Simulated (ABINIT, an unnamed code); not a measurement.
# H (I4/mmm): Raman and infrared activity

Which lines does H (I4/mmm) show in Raman and infrared spectra?

Main program and level: ABINIT 10.8.3; DFT LDA, scalar-relativistic, plane waves, HGH norm-conserving pseudopotentials.

## 1. Set-up

Symmetry: I4/mmm, No. 139, tetragonal system. The conventional cell has a = 3.383 Å, b = 3.383 Å, c = 4.117 Å, α = 90.00°, β = 90.00°, γ = 90.00°. Nearest to H lie 1 H at 0.74 Å.

## 2. A first look

A first run with smearing and empty bands tells whether the crystal has a gap, which decides between fixed occupations and smearing later on.

File probe.abi:

```
# ground state
tolvrs 1.0d-08
prtden 1
prtwf 1

# basis, mesh and filling
ecut 35.0
ecutsm 0.5
ixc 7
ngkpt 8 8 8
nshiftk 1
shiftk 0.0 0.0 0.0
istwfk *1
occopt 7
tsmear 0.005
nband 6
nstep 100
diemac 9.0
prtebands 0
prtgsr 0

# cell and atoms
acell 3*1.0 Angstrom
rprim 
    -1.69153447 1.69153447 2.05847399
    1.69153447 -1.69153447 2.05847399
    1.69153447 1.69153447 -2.05847399
ntypat 1
znucl 1
natom 2
typat 1 1
xred 
    0.9098622900 0.9098622900 0.0
    0.0901377100 0.0901377100 0.0
pp_dirpath "./pseudo"
pseudos "H.hgh"
```

Launch:

```bash
$ OMP_NUM_THREADS=1 mpirun -n 2 abinit probe.abi > probe.log
```

Numbers of over 12 decimals in the logs are rounded to 6 here.

probe.abo, the main output file:

```text
[banners, grids, parts of the stress and lines that vanish by symmetry left out]
- input  file    -> probe.abi
- output file    -> probe.abo
- root for input  files -> probei
[...]
Symmetries : space group I4/m m m (#139); Bravais tI (body-center tetrag.)
[...]
mpw =        1596          nfft =       32768          nkpt =          59
[...]
== DATASET  1 ==================================================================
[...]
cutoff_energies: {ecut:  35.0, pawecutdg:  -1.0, }
[...]
Exchange-correlation functional for the present dataset will be:
  LDA: Perdew-Wang 92 LSD fit to Ceperley-Alder data - ixc=7
[...]
ETOT  1  -1.132710    -1.133E+00 1.086E-02 3.897E+01
 ETOT  2  -1.136392    -3.682E-03 5.116E-04 1.898E+00
 ETOT  3  -1.136446    -5.447E-05 1.119E-04 2.460E-02
 ETOT  4  -1.136447    -1.218E-06 1.940E-04 1.028E-04
 ETOT  5  -1.136447    -2.718E-09 3.367E-05 2.576E-06
 ETOT  6  -1.136447    -6.043E-11 5.123E-05 3.696E-08
 ETOT  7  -1.136447    -8.582E-13 6.867E-06 2.504E-10
 At SCF step    7       vres2   =  2.50E-10 < tolvrs=  1.00E-08 =>converged.
[...]
sigma(1 1)=  2.53291196E-05  sigma(3 2)=  0.00000000E+00
  sigma(2 2)=  2.53291196E-05  sigma(3 1)=  0.00000000E+00
  sigma(3 3)= -1.55632558E-04  sigma(2 1)=  0.00000000E+00
[...]
convergence: {deltae: -8.582E-13, res2:  2.504E-10, residm:  6.867E-06, diffor: null, }
etotal    :  -1.13644742E+00
[...]
sigma(1 1)=  2.53291196E-05  sigma(3 2)=  0.00000000E+00
  sigma(2 2)=  2.53291196E-05  sigma(3 1)=  0.00000000E+00
  sigma(3 3)= -1.55632558E-04  sigma(2 1)=  0.00000000E+00
[...]
- sigma(1 1)=  7.45208427E-01  sigma(3 2)=  0.00000000E+00
- sigma(2 2)=  7.45208427E-01  sigma(3 1)=  0.00000000E+00
- sigma(3 3)= -4.57886793E+00  sigma(2 1)=  0.00000000E+00
[...]
fcart     -4.9849765793E-18  2.1919384858E-19 -2.0165116132E-02
           strten      2.5329119590E-05  2.5329119590E-05 -1.5563255767E-04
================================================================================

[key lines of the parts left out:]
pressure_GPa:   1.0295E+00
```

Wall time 5.6 s (2 MPI ranks of Arm Neoverse N1, shared host).

This step gave:

* volume per atom: 11.78 Å³
* pressure: 1.029 GPa
* gap on the k-mesh: 8.269 eV

A gap of 8.3 eV opens on this mesh, so the crystal is taken as an insulator.

## 3. Relaxing the cell and atoms

Frequencies change by per cents with a per cent of volume, so the structure is first brought to rest at this level of theory.

File relax.abi:

```
# relaxation
ionmov 2
optcell 2
dilatmx 1.08
ntime 40
tolmxf 1.0d-05
tolvrs 1.0d-14
prtwf 0
prtden 0
chksymtnons 0

# basis, mesh and filling
ecut 35.0
ecutsm 0.5
ixc 7
ngkpt 8 8 8
nshiftk 1
shiftk 0.0 0.0 0.0
istwfk *1
occopt 1
nband 1
nstep 100
diemac 9.0
prtebands 0
prtgsr 0

# cell and atoms
acell 3*1.0 Angstrom
rprim 
    -1.69153447 1.69153447 2.05847399
    1.69153447 -1.69153447 2.05847399
    1.69153447 1.69153447 -2.05847399
ntypat 1
znucl 1
natom 2
typat 1 1
xred 
    0.9098622900 0.9098622900 0.0
    0.0901377100 0.0901377100 0.0
pp_dirpath "./pseudo"
pseudos "H.hgh"
```

Launch:

```bash
$ OMP_NUM_THREADS=1 mpirun -n 2 abinit relax.abi > relax.log
```

relax.abo, the main output file:

```text
[banners, grids, parts of the stress and lines that vanish by symmetry left out]
- input  file    -> relax.abi
- output file    -> relax.abo
- root for input  files -> relaxi
[...]
Symmetries : space group I4/m m m (#139); Bravais tI (body-center tetrag.)
[...]
mpw =        2007          nfft =       46656          nkpt =          59
[...]
== DATASET  1 ==================================================================
[...]
cutoff_energies: {ecut:  35.0, pawecutdg:  -1.0, }
[...]
Exchange-correlation functional for the present dataset will be:
  LDA: Perdew-Wang 92 LSD fit to Ceperley-Alder data - ixc=7
[...]
ETOT  1  -1.133585    -1.134E+00 3.500E-05 5.568E+01
 ETOT  2  -1.136396    -2.811E-03 1.495E-08 2.687E+00
 ETOT  3  -1.136446    -4.950E-05 2.401E-07 4.079E-02
 ETOT  4  -1.136447    -1.622E-06 1.844E-08 1.611E-04
 ETOT  5  -1.136447    -2.699E-09 3.077E-11 4.020E-06
[...]
At SCF step   10       vres2   =  1.75E-17 < tolvrs=  1.00E-14 =>converged.
[...]
sigma(1 1)=  2.53298082E-05  sigma(3 2)=  0.00000000E+00
  sigma(2 2)=  2.53298082E-05  sigma(3 1)=  0.00000000E+00
  sigma(3 3)= -1.55632485E-04  sigma(2 1)=  0.00000000E+00
[...]
convergence: {deltae:  3.819E-14, res2:  1.746E-17, residm:  1.799E-20, diffor: null, }
etotal    :  -1.13644742E+00
[...]
ETOT  1  -1.136976    -1.137E+00 1.656E-01 1.531E-01
[...]
At SCF step    8       vres2   =  2.30E-15 < tolvrs=  1.00E-14 =>converged.
[...]
sigma(1 1)=  2.64359828E-05  sigma(3 2)=  0.00000000E+00
  sigma(2 2)=  2.64359828E-05  sigma(3 1)=  0.00000000E+00
  sigma(3 3)= -9.99332466E-06  sigma(2 1)=  0.00000000E+00
[...]
convergence: {deltae: -5.329E-15, res2:  2.300E-15, residm:  1.336E-19, diffor: null, }
etotal    :  -1.13698485E+00
[...]
ETOT  1  -1.137011    -1.137E+00 1.061E-06 5.486E-03
[...]
At SCF step    8       vres2   =  1.73E-16 < tolvrs=  1.00E-14 =>converged.
[...]
sigma(1 1)=  2.68485745E-05  sigma(3 2)=  0.00000000E+00
  sigma(2 2)=  2.68485745E-05  sigma(3 1)=  0.00000000E+00
  sigma(3 3)=  1.80186723E-05  sigma(2 1)=  0.00000000E+00
[...]
convergence: {deltae: -8.304E-14, res2:  1.725E-16, residm:  4.818E-21, diffor: null, }
etotal    :  -1.13701111E+00
[...]
ETOT  1  -1.137024    -1.137E+00 1.062E-07 9.224E-03
[...]
At SCF step    8       vres2   =  1.21E-15 < tolvrs=  1.00E-14 =>converged.
[...]
sigma(1 1)=  2.61876617E-05  sigma(3 2)=  0.00000000E+00
  sigma(2 2)=  2.61876617E-05  sigma(3 1)=  0.00000000E+00
  sigma(3 3)=  2.89639966E-05  sigma(2 1)=  0.00000000E+00
[...]
convergence: {deltae:  1.030E-13, res2:  1.210E-15, residm:  1.083E-20, diffor: null, }
etotal    :  -1.13702487E+00
[...]
ETOT  1  -1.137051    -1.137E+00 5.495E-02 2.156E-01
[...]
sigma(1 1)=  2.42629486E-05  sigma(3 2)=  0.00000000E+00
  sigma(2 2)=  2.42629486E-05  sigma(3 1)=  0.00000000E+00
[...]
convergence: {deltae:  6.217E-15, res2:  1.073E-16, residm:  3.920E-21, diffor: null, }
etotal    :  -1.13707208E+00
[...]
ETOT  1  -1.137041    -1.137E+00 4.427E-02 1.569E+00
[...]
convergence: {deltae:  9.304E-14, res2:  3.886E-16, residm:  1.634E-20, diffor: null, }
etotal    :  -1.13719644E+00
[...]
ETOT  1  -1.135737    -1.136E+00 5.603E-02 2.120E+01
[...]
convergence: {deltae:  3.042E-14, res2:  8.778E-16, residm:  4.805E-20, diffor: null, }
etotal    :  -1.13763538E+00
[...]
ETOT  1  -1.134904    -1.135E+00 1.146E-03 3.787E+01
[...]
convergence: {deltae: -1.665E-14, res2:  1.164E-16, residm:  1.090E-20, diffor: null, }
etotal    :  -1.13785684E+00
[...]
ETOT  1  -1.136841    -1.137E+00 1.091E-08 1.300E+01
[...]
convergence: {deltae: -2.420E-14, res2:  1.629E-16, residm:  8.843E-21, diffor: null, }
etotal    :  -1.13797608E+00
[...]
ETOT  1  -1.138052    -1.138E+00 2.940E-03 6.063E-02
[...]
convergence: {deltae:  8.238E-14, res2:  2.868E-16, residm:  5.858E-21, diffor: null, }
etotal    :  -1.13805701E+00
[...]
convergence: {deltae:  1.665E-14, res2:  4.009E-15, residm:  2.317E-19, diffor: null, }
etotal    :  -1.13811247E+00
[...]
convergence: {deltae: -6.550E-14, res2:  4.313E-16, residm:  1.775E-20, diffor: null, }
etotal    :  -1.13812245E+00
[...]
convergence: {deltae: -5.129E-14, res2:  6.485E-17, residm:  2.242E-21, diffor: null, }
etotal    :  -1.13812374E+00
[...]
convergence: {deltae:  2.620E-14, res2:  1.623E-15, residm:  3.751E-20, diffor: null, }
etotal    :  -1.13812392E+00
[...]
convergence: {deltae:  1.110E-14, res2:  4.004E-16, residm:  3.784E-21, diffor: null, }
etotal    :  -1.13814694E+00
[...]
convergence: {deltae:  5.773E-14, res2:  1.321E-15, residm:  4.453E-20, diffor: null, }
etotal    :  -1.13807098E+00
[...]
ETOT  1  -1.137930    -1.138E+00 1.587E-03 3.500E+00
[...]
convergence: {deltae:  3.753E-14, res2:  4.295E-17, residm:  2.827E-21, diffor: null, }
etotal    :  -1.13814650E+00
[...]
ETOT  1  -1.138144    -1.138E+00 6.905E-07 6.493E-02
[...]
convergence: {deltae: -3.397E-14, res2:  6.057E-16, residm:  1.508E-20, diffor: null, }
etotal    :  -1.13814572E+00
[...]
ETOT  1  -1.138147    -1.138E+00 2.683E-06 1.767E-02
[...]
convergence: {deltae: -8.882E-16, res2:  1.867E-16, residm:  5.366E-21, diffor: null, }
etotal    :  -1.13814704E+00
[...]
ETOT  1  -1.138147    -1.138E+00 7.221E-09 1.131E-03
[...]
convergence: {deltae: -7.550E-15, res2:  1.529E-15, residm:  6.194E-20, diffor: null, }
etotal    :  -1.13814705E+00
[...]
ETOT  1  -1.138147    -1.138E+00 2.418E-09 1.242E-03
[...]
At SCF step    7       vres2   =  1.92E-16 < tolvrs=  1.00E-14 =>converged.
[...]
sigma(2 2)= -1.20260615E-07  sigma(3 1)=  0.00000000E+00
  sigma(3 3)= -1.38081351E-07  sigma(2 1)=  0.00000000E+00
[...]
convergence: {deltae: -1.554E-15, res2:  1.922E-16, residm:  1.369E-20, diffor: null, }
etotal    :  -1.13814710E+00
[...]
ETOT  1  -1.138147    -1.138E+00 4.348E-12 6.550E-05
[...]
ETOT  5  -1.138147    -9.859E-14 1.391E-17 2.106E-12
 ETOT  6  -1.138147     8.371E-14 1.086E-19 3.563E-15
 At SCF step    6       vres2   =  3.56E-15 < tolvrs=  1.00E-14 =>converged.
[...]
sigma(1 1)= -1.08219238E-09  sigma(3 2)=  0.00000000E+00
  sigma(2 2)= -1.08219238E-09  sigma(3 1)=  0.00000000E+00
  sigma(3 3)=  3.86248179E-08  sigma(2 1)=  0.00000000E+00
[...]
convergence: {deltae:  8.371E-14, res2:  3.563E-15, residm:  1.086E-19, diffor: null, }
etotal    :  -1.13814710E+00
[...]
At Broyd/MD step  36, gradients are converged :
[...]
sigma(1 1)= -1.08219238E-09  sigma(3 2)=  0.00000000E+00
  sigma(2 2)= -1.08219238E-09  sigma(3 1)=  0.00000000E+00
  sigma(3 3)=  3.86248179E-08  sigma(2 1)=  0.00000000E+00
[...]
- sigma(1 1)= -3.18391992E-05  sigma(3 2)=  0.00000000E+00
- sigma(2 2)= -3.18391992E-05  sigma(3 1)=  0.00000000E+00
- sigma(3 3)=  1.13638138E-03  sigma(2 1)=  0.00000000E+00
[...]
fcart     -6.5055893471E-23 -6.5055893471E-23  5.8635413631E-07
           strten     -1.0821923842E-09 -1.0821923842E-09  3.8624817873E-08
================================================================================

[key lines of the parts left out:]
pressure_GPa:  -3.5757E-04
Total energy (etotal) [Ha]= -1.13814709822987E+00
```

Elapsed: 84 s, on 2 MPI ranks; 2.8 min of CPU time.

Relaxation path (22 of 36):

```csv
step,energy less that of the first step (eV),largest force (eV/Å),volume (Å³)
1,0.0000,1.0369,23.56
3,-0.0153,0.0255,23.60
4,-0.0157,0.0353,23.52
6,-0.0204,0.3153,22.12
8,-0.0384,0.5562,14.25
9,-0.0416,0.4166,16.35
11,-0.0453,0.0968,15.08
13,-0.0456,0.0033,15.32
14,-0.0456,0.0062,15.32
16,-0.0458,0.1268,15.57
18,-0.0459,0.0969,15.40
19,-0.0461,0.0036,15.47
21,-0.0462,0.0081,15.26
23,-0.0462,0.0002,15.23
24,-0.0462,0.0011,15.31
26,-0.0462,0.0006,15.32
28,-0.0462,0.0002,15.45
29,-0.0462,0.0009,15.38
31,-0.0462,0.0051,15.33
33,-0.0462,0.0002,15.37
34,-0.0462,0.0005,15.37
36,-0.0463,0.0000,15.36
```

```csv
cell as run,before,after,change
a (Å),3.156,2.778,-12.0 %
b (Å),3.156,2.778,-12.0 %
c (Å),3.156,2.778,-12.0 %
α (°),115.18,119.08,+3.4 %
β (°),115.18,119.08,+3.4 %
γ (°),98.58,91.61,-7.1 %
volume (Å³/atom),11.78,7.68,-34.8 %
```

The atoms that moved most (Å, as changes of fractional coordinates times the final cell):

```csv
atom,dx,dy,dz,length
H1,0.000,0.000,-0.038,0.038
H2,0.000,0.000,0.038,0.038
```

The relaxed structure:

```xyz
2
Lattice="-1.4083 1.4083 1.9366 1.4083 -1.4083 1.9366 1.4083 1.4083 -1.9366" Properties=species:S:1:pos:R:3 pbc="T T T"
H     0.0000    0.0000    3.4864
H     0.0000    0.0000    0.3869
```

This step gave:

| Quantity | Value |
| --- | --- |
| volume per atom | 7.682 Å³ |
| pressure | -3.58e-4 GPa |

The volume changes by -34.8 % in this run and stands -34.8 % from the first cell.

## 4. Ground state

The response is built on these wavefunctions, so the potential is converged far more tightly than an energy would need. The mesh is shifted off Γ, since shifted meshes converge sums over the zone faster. ecutsm is kept as in the relaxation, so that the cell stays at rest.

File gs.abi:

```
# ground state
tolvrs 1.0d-16
prtden 1
prtwf 1

# basis, mesh and filling
ecut 35.0
ecutsm 0.5
ixc 7
ngkpt 8 8 8
nshiftk 1
shiftk 0.5 0.5 0.5
istwfk *1
occopt 1
nband 1
nstep 100
diemac 9.0
prtebands 0
prtgsr 0

# cell and atoms
acell 3*1.0 Angstrom
rprim 
    -1.408336961 1.408336961 1.936647414
    1.408336961 -1.408336961 1.936647414
    1.408336961 1.408336961 -1.936647414
ntypat 1
znucl 1
natom 2
typat 1 1
xred 
    0.9001007633 0.9001007633 0.0
    0.0998992367 0.0998992367 0.0
pp_dirpath "./pseudo"
pseudos "H.hgh"
```

Launch:

```bash
$ OMP_NUM_THREADS=1 mpirun -n 2 abinit gs.abi > gs.log
```

gs.abo, the main output file:

```text
[banners, grids, parts of the stress and lines that vanish by symmetry left out]
- input  file    -> gs.abi
- output file    -> gs.abo
- root for input  files -> gsi
[...]
Symmetries : space group I4/m m m (#139); Bravais tI (body-center tetrag.)
[...]
mpw =        1039          nfft =       27000          nkpt =          56
[...]
== DATASET  1 ==================================================================
[...]
cutoff_energies: {ecut:  35.0, pawecutdg:  -1.0, }
[...]
Exchange-correlation functional for the present dataset will be:
  LDA: Perdew-Wang 92 LSD fit to Ceperley-Alder data - ixc=7
[...]
ETOT  1  -1.135997    -1.136E+00 7.893E-05 2.666E+01
 ETOT  2  -1.138127    -2.130E-03 2.937E-09 7.191E-01
 ETOT  3  -1.138146    -1.906E-05 1.106E-07 9.808E-03
 ETOT  4  -1.138147    -4.853E-07 4.482E-09 6.707E-05
 ETOT  5  -1.138147    -1.295E-09 1.204E-11 5.766E-07
[...]
ETOT  9  -1.138147     5.373E-14 1.336E-19 3.341E-16
 ETOT 10  -1.138147    -4.441E-14 5.009E-22 1.427E-19
 At SCF step   10       vres2   =  1.43E-19 < tolvrs=  1.00E-16 =>converged.
[...]
sigma(1 1)=  6.61269506E-07  sigma(3 2)=  0.00000000E+00
  sigma(2 2)=  6.61269506E-07  sigma(3 1)=  0.00000000E+00
  sigma(3 3)=  1.37753850E-06  sigma(2 1)=  0.00000000E+00
[...]
convergence: {deltae: -4.441E-14, res2:  1.427E-19, residm:  5.009E-22, diffor: null, }
etotal    :  -1.13814650E+00
[...]
sigma(1 1)=  6.61269506E-07  sigma(3 2)=  0.00000000E+00
  sigma(2 2)=  6.61269506E-07  sigma(3 1)=  0.00000000E+00
  sigma(3 3)=  1.37753850E-06  sigma(2 1)=  0.00000000E+00
[...]
- sigma(1 1)=  1.94552205E-02  sigma(3 2)=  0.00000000E+00
- sigma(2 2)=  1.94552205E-02  sigma(3 1)=  0.00000000E+00
- sigma(3 3)=  4.05285820E-02  sigma(2 1)=  0.00000000E+00
[...]
fcart      3.8395836213E-22 -3.9558111500E-23  3.7099421706E-06
           strten      6.6126950564E-07  6.6126950564E-07  1.3775385024E-06
================================================================================

[key lines of the parts left out:]
pressure_GPa:  -2.6480E-02
```

Elapsed: 2.6 s, on 2 MPI ranks; 5.2 s of CPU time.

This step gave:

* pressure: -0.02648 GPa

The cell stands at -0.026 GPa, close enough for phonons.

## 5. Empty bands

Empty bands on the ground state's density check that the gap assumed so far is there in this cell.

File gap.abi:

```
# empty bands on the ground state's density
iscf -2
getden_filepath "gso_DEN"
tolwfr 1.0d-12
nbdbuf 2
prtwf 0

# basis, mesh and filling
ecut 35.0
ecutsm 0.5
ixc 7
ngkpt 12 12 12
nshiftk 1
shiftk 0.0 0.0 0.0
istwfk *1
occopt 1
nband 5
nstep 100
diemac 9.0
prtebands 0
prtgsr 0

# cell and atoms
acell 3*1.0 Angstrom
rprim 
    -1.408336961 1.408336961 1.936647414
    1.408336961 -1.408336961 1.936647414
    1.408336961 1.408336961 -1.936647414
ntypat 1
znucl 1
natom 2
typat 1 1
xred 
    0.9001007633 0.9001007633 0.0
    0.0998992367 0.0998992367 0.0
pp_dirpath "./pseudo"
pseudos "H.hgh"
```

Launch:

```bash
$ OMP_NUM_THREADS=1 mpirun -n 2 abinit gap.abi > gap.log
```

gap.abo, the main output file:

```text
[banners, grids, parts of the stress and lines that vanish by symmetry left out]
- input  file    -> gap.abi
- output file    -> gap.abo
- root for input  files -> gapi
[...]
Symmetries : space group I4/m m m (#139); Bravais tI (body-center tetrag.)
[...]
mpw =        1038          nfft =       27000          nkpt =         163
[...]
== DATASET  1 ==================================================================
[...]
cutoff_energies: {ecut:  35.0, pawecutdg:  -1.0, }
[...]
Exchange-correlation functional for the present dataset will be:
  LDA: Perdew-Wang 92 LSD fit to Ceperley-Alder data - ixc=7
[...]
-outvars: echo values of variables after computation
            acell      1.8897261259E+00  1.8897261259E+00  1.8897261259E+00 Bohr
================================================================================
```

It took 7.6 s on 2 MPI ranks; 15 s of CPU time.

Read from the output:

```
gap on the k-mesh : 7.130 eV
```

In this cell the gap on the mesh is 7.1 eV, indirect (smallest direct 7.6 eV), so fixed occupations hold.

(Continued in part 2 of 3.)

[Host names and launcher messages were left out of these logs when they were recorded.]

[Logs are printed without paths, hosts, clocks, repeated set-up lines and the standing remarks that a program may print on its own settings, such as how far it seeks lower states.]

[Hosts, paths, dates, database ids (printed as entryN), source tags and the programs' standing remarks are cut or masked in the printed files.]
